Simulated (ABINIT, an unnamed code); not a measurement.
# Excitons of LiF (P6_3mc): kernels and approximations, part 3 of 3

How far does the k mesh set the exciton binding of LiF (P6_3mc)?

ABINIT 10.8.3.22 (patched build) and the unnamed code; LDA and many-body steps on it, plane waves. Known limits of the many-body steps: not at the basis limit; coarse k mesh; bindings not settled in the k mesh.

So far. Step 9 (Dielectric constant by perturbation theory): The field response gives a mean ε∞ of 1.92, which the model screening below takes as its input. Step 11 (Empty states on the mesh, 3×3×4 mesh, 26 bands): On this mesh the gap is 7.936 eV.

## 13. Empty states on the mesh, 6×6×4 mesh, 26 bands

This step: DFT, LDA, plane waves, norm-conserving pseudopotentials.

Contents of run.abi:

```
acell 3*1.0 Angstrom
rprim 
  3.060939817494 -0.000000000024 0.000000000000
  -1.530469908727 2.650851641417 0.000000000000
  0.000000000000 0.000000000000 4.807324570000
ntypat 2
znucl 3 9
natom 4
typat 1 1 2 2
xred 
  0.333333333333 0.666666666667 0.381154260000
  0.666666666667 0.333333333333 0.881154260000
  0.333333333333 0.666666666667 0.993843740000
  0.666666666667 0.333333333333 0.493843740000
pp_dirpath "pseudos"
pseudos "Li.upf, F.upf"
ecut 36
ngkpt 6 6 4
nshiftk 1
shiftk 0.11 0.21 0.31
kptopt 3
chksymbreak 0
iscf -2
irdden 1
istwfk *1
nband 26
nbdbuf 4
tolwfr 1e-09
nstep 60
prtvol 0
indata_prefix "in"
outdata_prefix "out"
tmpdata_prefix "tmp"
```

The run is started by

```console
$ abinit run.abi > log
```

Numbers of over 12 decimals in the logs are rounded to 6 here.

The log of the run:

```text
.Version 10.8.3.22 of ABINIT. v10.8.2 released Aug 2026.

 Symmetries : space group P6_3 m c (#186); Bravais hP (primitive hexag.)
[... echo of the input left out ...]
== DATASET  1 ==================================================================
-   mpi_nproc: 1, omp_nthreads: -1 (-1 if OMP is not activated)

--- !DatasetInfo
iteration_state: {dtset: 1, }
dimensions: {natom: 4, nkpt: 144, mband: 26, nsppol: 1, nspinor: 1, nspden: 1, mpw: 2732, }
cutoff_energies: {ecut:  36.0, pawecutdg:  -1.0, }
[...]
-0.10704   -0.10256    0.18292    0.33071    0.45832    0.56821    0.57243    0.61208
   0.61214    0.63143    0.75210    0.78658    0.81610    0.87597    0.90542    0.95184
   1.02870    1.04792
 prteigrs : prtvol=0 or 1, do not print more k-points.

== END DATASET(S) ==============================================================
================================================================================

 -outvars: echo values of variables after computation  --------
            nband          26
             nkpt         144
          spgroup         186
 [... the other variables as echoed above ...]

 Calculation completed.
```

This step gave:

```yaml
gap: 7.768 eV
k_of_the_valence_top: 0.0183, 0.035, 0.0775
k_of_the_conduction_bottom: 0.0183, 0.035, 0.0775
least_direct_gap: 7.768 eV
k_points_computed: 144
lowest_point_of_the_top_converged_band_above_the_valence_top: 26.63 eV
```

On this mesh the gap is 7.768 eV.

## 14. Denser, shifted k mesh (6×6×4)

This step: Bethe-Salpeter equation on LDA with a scissors shift, plane waves, norm-conserving pseudopotentials.

Changes to run.abi since step 13:

```diff
@@ -22,10 +22,23 @@
 chksymbreak 0
-iscf -2
+istwfk *1
+occopt 1
+irdwfk 1
+optdriver 99
+bs_calctype 1
+mbpt_sciss 4.695 eV
+bs_loband 5
+nband 12
+bs_exchange_term 1
+bs_coulomb_term 21
+bs_coupling 0
+bs_algorithm 2
+bs_freq_mesh 0 18 0.1 eV
+zcut 0.15 eV
+ecuteps 3
+ecutwfn 18
+inclvkb 2
+mdf_epsinf 1.92
 irdden 1
-istwfk *1
-nband 26
-nbdbuf 4
-tolwfr 1e-09
-nstep 60
-prtvol 0
+bs_haydock_niter 300
+bs_haydock_tol -0.02 0
 indata_prefix "in"
```

The run is started by

```console
$ abinit run.abi > log
```

The log of the run:

```text
.Version 10.8.3.22 of ABINIT. v10.8.2 released Aug 2026.

 Symmetries : space group P6_3 m c (#186); Bravais hP (primitive hexag.)
[... echo of the input left out ...]
== DATASET  1 ==================================================================
-   mpi_nproc: 1, omp_nthreads: -1 (-1 if OMP is not activated)

--- !DatasetInfo
iteration_state: {dtset: 1, }
dimensions: {natom: 4, nkpt: 144, mband: 12, nsppol: 1, nspinor: 1, nspden: 1, mpw: 988, }
cutoff_energies: {ecut:  18.0, pawecutdg:  -1.0, }
[...]
0.1000   1.4329   0.0001   1.3024   0.0000   1.3986   0.0001
   0.2000   1.4331   0.0002   1.3024   0.0001   1.3987   0.0002
[...]
0.8000   1.4354   0.0009   1.3032   0.0003   1.4004   0.0007
   0.9000   1.4360   0.0010   1.3034   0.0003   1.4009   0.0008

== END DATASET(S) ==============================================================
================================================================================

 -outvars: echo values of variables after computation  --------
           etotal      0.0000000000E+00
            nband          12
             nkpt         144
          spgroup         186
 [... the other variables as echoed above ...]

 Calculation completed.
```

Numbers from this step:

* direct gap of the transition levels: 12.46 eV
* transitions in the window: 1728
* Coulomb term of one mesh cell: 1.197 eV

The ε₂ has structure finer than the step of the table below, so its rows give means over 0.5 eV, whole bins alone (the curve runs from 0 to 18 eV). Peaks (eV: height): BSE 10.40: 6.02, 13.60: 1.22; no electron-hole interaction 16.40: 2.09; Kohn-Sham, no shift 11.70: 2.08.

Mean over the three Cartesian directions of q; broadening 0.15 eV; transition window only. Limits: finite bands, cutoff and mesh; exciton not shown settled in the k mesh. ε₂ against photon energy; means over each step:

```tsv
photon energy (eV)	BSE	no electron-hole interaction	Kohn-Sham, no shift
0.5	4.5e-4	1.9e-4	5.8e-4
1.0	9.0e-4	3.8e-4	0.00115
1.5	0.00140	5.7e-4	0.00179
2.0	0.00190	7.8e-4	0.00247
2.5	0.00246	9.9e-4	0.00322
3.0	0.00309	0.00122	0.00410
3.5	0.00381	0.00145	0.00514
4.0	0.00465	0.00174	0.00642
4.5	0.00569	0.00202	0.00805
5.0	0.00698	0.00236	0.0102
5.5	0.00857	0.00274	0.0131
6.0	0.0107	0.00315	0.0176
6.5	0.0135	0.00365	0.0250
7.0	0.0176	0.00427	0.0406
7.5	0.0237	0.00498	0.108
8.0	0.0337	0.00585	0.386
8.5	0.0520	0.00694	0.635
9.0	0.0930	0.00832	0.791
9.5	0.226	0.0101	0.975
10.0	1.43	0.0127	1.10
10.5	3.57	0.0164	1.28
11.0	0.555	0.0223	1.45
11.5	0.739	0.0334	1.84
12.0	1.11	0.0659	1.85
12.5	0.945	0.260	1.43
13.0	1.02	0.549	1.18
13.5	1.15	0.743	0.846
14.0	1.10	0.904	0.465
14.5	0.854	1.03	0.157
15.0	0.604	1.23	0.0541
15.5	0.447	1.33	0.0320
16.0	0.314	1.69	0.0224
16.5	0.204	1.96	0.0168
17.0	0.128	1.57	0.0132
17.5	0.0646	1.28	0.0106
```

## 15. Screening cutoff above the file's

Changes to run.abi since step 14:

```diff
@@ -17,6 +17,6 @@
 ecut 36
-ngkpt 6 6 4
+ngkpt 3 3 2
 nshiftk 1
-shiftk 0.11 0.21 0.31
-kptopt 3
+shiftk 0 0 0
+kptopt 1
 chksymbreak 0
@@ -31,14 +31,11 @@
 bs_exchange_term 1
-bs_coulomb_term 21
+bs_coulomb_term 11
 bs_coupling 0
-bs_algorithm 2
-bs_freq_mesh 0 18 0.1 eV
+bs_algorithm 1
+bs_freq_mesh 0 15 0.1 eV
 zcut 0.15 eV
-ecuteps 3
+ecuteps 10.8
 ecutwfn 18
 inclvkb 2
-mdf_epsinf 1.92
-irdden 1
-bs_haydock_niter 300
-bs_haydock_tol -0.02 0
+irdscr 1
 indata_prefix "in"
```

The run is started by

```console
$ abinit run.abi > log
```

The log of the run:

```text
.Version 10.8.3.22 of ABINIT. v10.8.2 released Aug 2026.

 Symmetries : space group P6_3 m c (#186); Bravais hP (primitive hexag.)
[... echo of the input left out ...]
== DATASET  1 ==================================================================
-   mpi_nproc: 1, omp_nthreads: -1 (-1 if OMP is not activated)

--- !DatasetInfo
iteration_state: {dtset: 1, }
dimensions: {natom: 4, nkpt: 6, mband: 12, nsppol: 1, nspinor: 1, nspden: 1, mpw: 978, }
cutoff_energies: {ecut:  18.0, pawecutdg:  -1.0, }
electrons: {nelect:   2.00000000E+01, charge:   0.00000000E+00, occopt:   1.00000000E+00, tsmear:   1.00000000E-02, }

 Exciton: Calculation of dielectric properties by solving the Bethe-Salpeter equation
 in frequency domain and reciprocal space on a transitions basis set.
 Based on a program developed by L. Reining, V. Olevano, F. Sottile,
 S. Albrecht, and G. Onida. Incorporated in ABINIT by M. Giantomassi.

.Using double precision arithmetic ; gwpc =  8

[... cell and pseudopotentials left out ...]
--------------------------------------------------------------------------------

 ==== K-mesh for the wavefunctions ====
 Number of points in the irreducible wedge :     6
[... list of points left out ...]
 Together with 12 symmetry operations and time-reversal symmetry
 yields    18 points in the full Brillouin Zone.

 ==== Q-mesh for the screening function ====
 Number of points in the irreducible wedge :     6
[... list of points left out ...]
 Together with 12 symmetry operations and time-reversal symmetry
 yields    18 points in the full Brillouin Zone.

 vcoul_init : cutoff-mode = AUXILIARY_FUNCTION
 q-points for optical limit:   1
     1)      0.000010    0.000020    0.000030
 setmesh: FFT mesh size selected  =    18x   18x   30
[...]
average of density, n =  0.075818
 r_s =    1.4657
 omega_plasma =   26.5609 [eV]

. Writing resonant excitonic Hamiltonian on file out_BSR; file size=   0.00 [Gb].
 Direct diagonalization of the resonant excitonic Hamiltonian, Matrix size= 216
. Using LAPACK sequential version.
 Excitonic eigenvalues in eV up to n=   32
   9.79816   9.91878   9.91897  10.18134  10.18159  11.74174  11.74341  11.74436
  11.75851  11.77175  11.77270  11.88974  11.89069  11.89529  11.89605  12.00485
  12.00723  12.01777  12.21479  12.21799  12.41551  12.41768  12.42118  12.49420
  12.49722  12.53076  12.53296  12.62638  12.63412  12.66245  12.73370  12.73578

 First excitonic eigenvalue=    9.80 [eV]
 Last  excitonic eigenvalue=   17.86 [eV]

 GW  direct gap      12.32  0.00 [eV]
 EXC direct gap       9.80  0.00 [eV]
 EXC binding energy   2.53  0.00 [eV]

 Excitonic eigenvalues up to the GW energy gap [eV]
  1 (  9.80  0.00)
  2 (  9.92  0.00)
  3 (  9.92  0.00)
[...]
19 ( 12.21  0.00)
 20 ( 12.22  0.00)

 Macroscopic dielectric function:
 omega [eV] <KS_RPA_nlf>  <GW_RPA_nlf>  <BSE>
   0.0000   1.4287   0.0000   1.2978   0.0000   1.3936   0.0000
   0.1000   1.4287   0.0001   1.2979   0.0000   1.3937   0.0001
   0.2000   1.4288   0.0002   1.2979   0.0001   1.3938   0.0002
[...]
0.8000   1.4312   0.0010   1.2987   0.0003   1.3956   0.0007
   0.9000   1.4319   0.0011   1.2989   0.0003   1.3961   0.0008

 Writing KS-RPA macroscopic dielectric function without local fields to file: out_RPA_NLF_MDF
 Writing GW-RPA macroscopic dielectric function without local fields to file: out_GW_NLF_MDF
 Writing EXC Macroscopic dielectric function to file: out_EXC_MDF

== END DATASET(S) ==============================================================
================================================================================

 -outvars: echo values of variables after computation  --------
           etotal      0.0000000000E+00
            nband          12
             nkpt           6
          spgroup         186
 [... the other variables as echoed above ...]

 Calculation completed.
```

The run ended normally, though the input holds a fault or crude settings.

The fault put into this input: screening cutoff above the file's.

## 16. The runs together

```tsv
run	mesh	transitions	broadening (eV)	direct gap (eV)	lowest state (eV)	binding (eV)	mesh cell's term (eV)	tallest peak (eV)	height
excitons	3×3×2	216	0.15	12.324	9.798	2.526	2.494	9.90	4.15
triplet (no exchange term)	3×3×2	216	0.15	12.324	9.740	2.584	2.494	-	-
beyond Tamm-Dancoff	3×3×2	216	0.15	12.324	9.800	2.524	2.494	9.90	4.14
RPA with local fields (no direct term)	3×3×2	216	0.15	12.324	-	-	-	15.80	6.46
model screening	3×3×2	216	0.15	12.324	-	-	2.395	11.90	3.96
denser, shifted k mesh (3×3×4)	3×3×4	432	0.15	12.631	-	-	1.901	10.50	5.51
denser, shifted k mesh (6×6×4)	6×6×4	1728	0.15	12.464	-	-	1.197	10.40	6.02
```

## 17. Summary of results

```json
{"excitons": "lowest state 9.798 eV (not settled in the k mesh)", "triplet (no exchange term)": "lowest state 9.740 eV (not settled in the k mesh)", "beyond Tamm-Dancoff": "lowest state 9.800 eV (not settled in the k mesh)", "RPA with local fields (no direct term)": "tallest peak 15.8 eV", "model screening": "tallest peak 11.9 eV", "denser, shifted k mesh (3×3×4)": "tallest peak 10.5 eV", "denser, shifted k mesh (6×6×4)": "tallest peak 10.4 eV"}
```

In words: On the 3×3×2 mesh the lowest exciton lies at 9.798 eV, 2.526 eV below the direct gap; one cell of the mesh carries a screened Coulomb term of 2.49 eV by a cubic estimate, rough for this lattice, so this binding is not shown settled. Triplet (no exchange term), against «excitons (3×3×2)»: the lowest state moves by −0.058 eV (keys changed: bs_exchange_term and bs_freq_mesh). Triplets are dark. Beyond Tamm-Dancoff, against «excitons (3×3×2)»: the lowest state stays within 0.01 eV (keys changed: bs_coupling and bs_freq_mesh). RPA with local fields (no direct term), against «excitons (3×3×2)»: the tallest peak goes from 9.90 eV to 15.80 eV (keys changed: bs_coulomb_term, bs_algorithm, bs_haydock_niter and bs_haydock_tol). Model screening, against «excitons (3×3×2)»: the tallest peak goes from 9.90 eV to 11.90 eV (keys changed: bs_coulomb_term, bs_algorithm, irdscr, mdf_epsinf, irdden, bs_haydock_niter and bs_haydock_tol). Denser, shifted k mesh (3×3×4), against «model screening (3×3×2)»: the tallest peak goes from 11.90 eV to 10.50 eV (keys changed: ngkpt, shiftk, kptopt, bs_freq_mesh and ecuteps). Denser, shifted k mesh (6×6×4), against «denser, shifted k mesh (3×3×4)»: the tallest peak goes from 10.50 eV to 10.40 eV (keys changed: ngkpt and bs_freq_mesh). For «beyond Tamm-Dancoff» the program prints the energy to 0.01 eV alone, so further digits and smaller shifts mean nothing. A rigid shift treats all transitions alike. In the G0W0 table the openings from the upper filled bands to the empty bands at the same k run from +4.70 to +5.46 eV (median +5.08), where the shift is +4.70 eV, so peaks stand off by such differences. Lines within a few meV of each other can be one level split by numerical noise, or distinct levels. Screening is static and electronic alone, and only transitions inside the band window count. The 3×3×2 mesh is coarse for this cell, which bears on the long-range parts of exchange and screening.

[Paths, hosts, dates, memory and timing lines, banners, echoed tables and standing remarks are left out of the program output.]

[Logs are printed without paths, hosts, clocks, repeated set-up lines and the standing remarks that a program may print on its own settings, such as how far it seeks lower states.]

[Runs of the session that timed out or met a known fault of the program may be left out.]

[Hosts, paths, dates, database ids (printed as entryN), source tags and the programs' standing remarks are cut or masked in the printed files.]

[G0W0 gaps are taken among the corrected bands and points alone; a level outside them can change the order at an edge.]

[Where the unnamed code stands beside ABINIT at settings called matched, ABINIT's density can come from a denser mesh and the files from another edition; pairs whose starting gaps differed by over 0.03 eV were left out, so agreement reads better than it is.]
